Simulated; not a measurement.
# Cs2AgF4: which shell does photoemission see at 1486.7 and 5950 eV? (LDA)

The valence band of Cs2AgF4 mixes several shells. Work out by hand which one leads the spectrum's area at each photon energy.

Filled states come from the projected DOS of the program (LDA, plane waves); cross sections σ and asymmetry parameters β are those of free atoms in a Dirac–Hartree–Slater calculation. A shell's area is states × σ × angular factor, which is 1 + β·P₂(cos θ) for linear light, with θ = 54.7° from the polarisation and P₂ = 0.001.

**At 1486.7 eV** (states counted from 23.2 eV below the zero; other shells add 0.0062 to the products' sum of 0.103):

| shell | filled states a cell | cross section (Mb an electron) | β | angular factor | product | share by hand (%) | share in the simulated spectrum (%) |
| --- | --- | --- | --- | --- | --- | --- | --- |
| Cs 5s | 7.72 | 0.00126 | 1.98 | 1.00 | 0.00971 | 9 | 9 |
| Cs 5p | 21.76 | 0.00114 | 1.73 | 1.00 | 0.0248 | 24 | 24 |
| Ag 4d | 19.02 | 0.0021 | 1.28 | 1.00 | 0.0399 | 39 | 39 |
| F 2s | 15.53 | 0.00141 | 2.00 | 1.00 | 0.022 | 21 | 21 |

**At 5950 eV** (states counted from 23.2 eV below the zero; other shells add 6.1e-05 to the products' sum of 0.00303):

```
shell  filled states a cell  cross section (Mb an electron)     β  angular factor   product  share by hand (%)  share in the simulated spectrum (%)
Cs 5s                  7.72                        9.34e-05  1.99            1.00  0.000723                 24                                   24
Cs 5p                 21.76                        5.97e-05  1.55            1.00    0.0013                 43                                   43
Ag 4d                 19.02                        2.51e-05  0.84            1.00  0.000479                 16                                   16
 F 2s                 15.53                        3.01e-05  2.00            1.00  0.000469                 15                                   15
```

Ag 4d leads at 1486.7 eV and Cs 5p at 5950 eV. Between the two energies σ of Ag 4d changes by a factor 0.012 and that of Cs 5p by 0.053, so their ratio moves 4.4-fold in favour of the second. The simulated spectrum uses the same rule on the energy-resolved DOS, so the two share columns agree within a few points.

Only crystals where the two columns agree within 4 points and the lead is clear are worked in this form. Free-atom cross sections ignore the solid's final states, no escape depth or background enters, and the count of states a shell hangs on the projection.

The run (SCF, states at listed k-points, bands and DOS, LDA, Cs2AgF4, 14 atoms, k-mesh 4×4×4, cutoff 420 eV, dense mesh 6×6×6) took 65 s on 4 threads of Arm Neoverse V1, shared host.

[Logs are printed without paths, hosts, clocks, repeated set-up lines and the standing remarks that a program may print on its own settings, such as how far it seeks lower states.]
